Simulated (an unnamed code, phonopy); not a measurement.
# Calculated records

```
ZnS (F-43m): phonons against volume
1.0
     0.00000    2.64836    2.64836
     2.64836    0.00000    2.64836
     2.64836    2.64836    0.00000
Zn S
1 1
Direct
  0.25000 0.25000 0.25000
  0.00000 0.00000 0.00000
# method: DFT LDA, scalar-relativistic, plane waves, PAW; PAW set soft_1
# program: the unnamed code and phonopy 4.10.0
# settings of one run: cutoff 420 eV, 12×12×12 k-mesh, fixed occupations, search for lower states off, 4×4×4 q-mesh, PAW set soft 1
# cost: 14 runs, 12 min in all on 8 threads of Arm Neoverse V1, shared host (the runs of this entry)
# notes: The database entry behind the starting cell differs from later determinations by our own check (about 0.1 % short). The program’s warnings: phonon interpolation lacks quadrupole term.
# volume expansion coefficient at 300 K: 19.37 1e-6/K
# isothermal bulk modulus at 300 K: 82.26 GPa
# C_P at 300 K: 22.50 J/mol-atom/K
# Grüneisen parameter at 300 K: 0.803
# mean mode Grüneisen parameter at 300 K: 0.775
```

[Logs are printed without paths, hosts, clocks, repeated set-up lines and the standing remarks that a program may print on its own settings, such as how far it seeks lower states.]

[Hosts, paths, dates, database ids (printed as entryN), source tags and the programs' standing remarks are cut or masked in the printed files.]

[A step with changed settings may run another functional than the one named; its input shows which.]
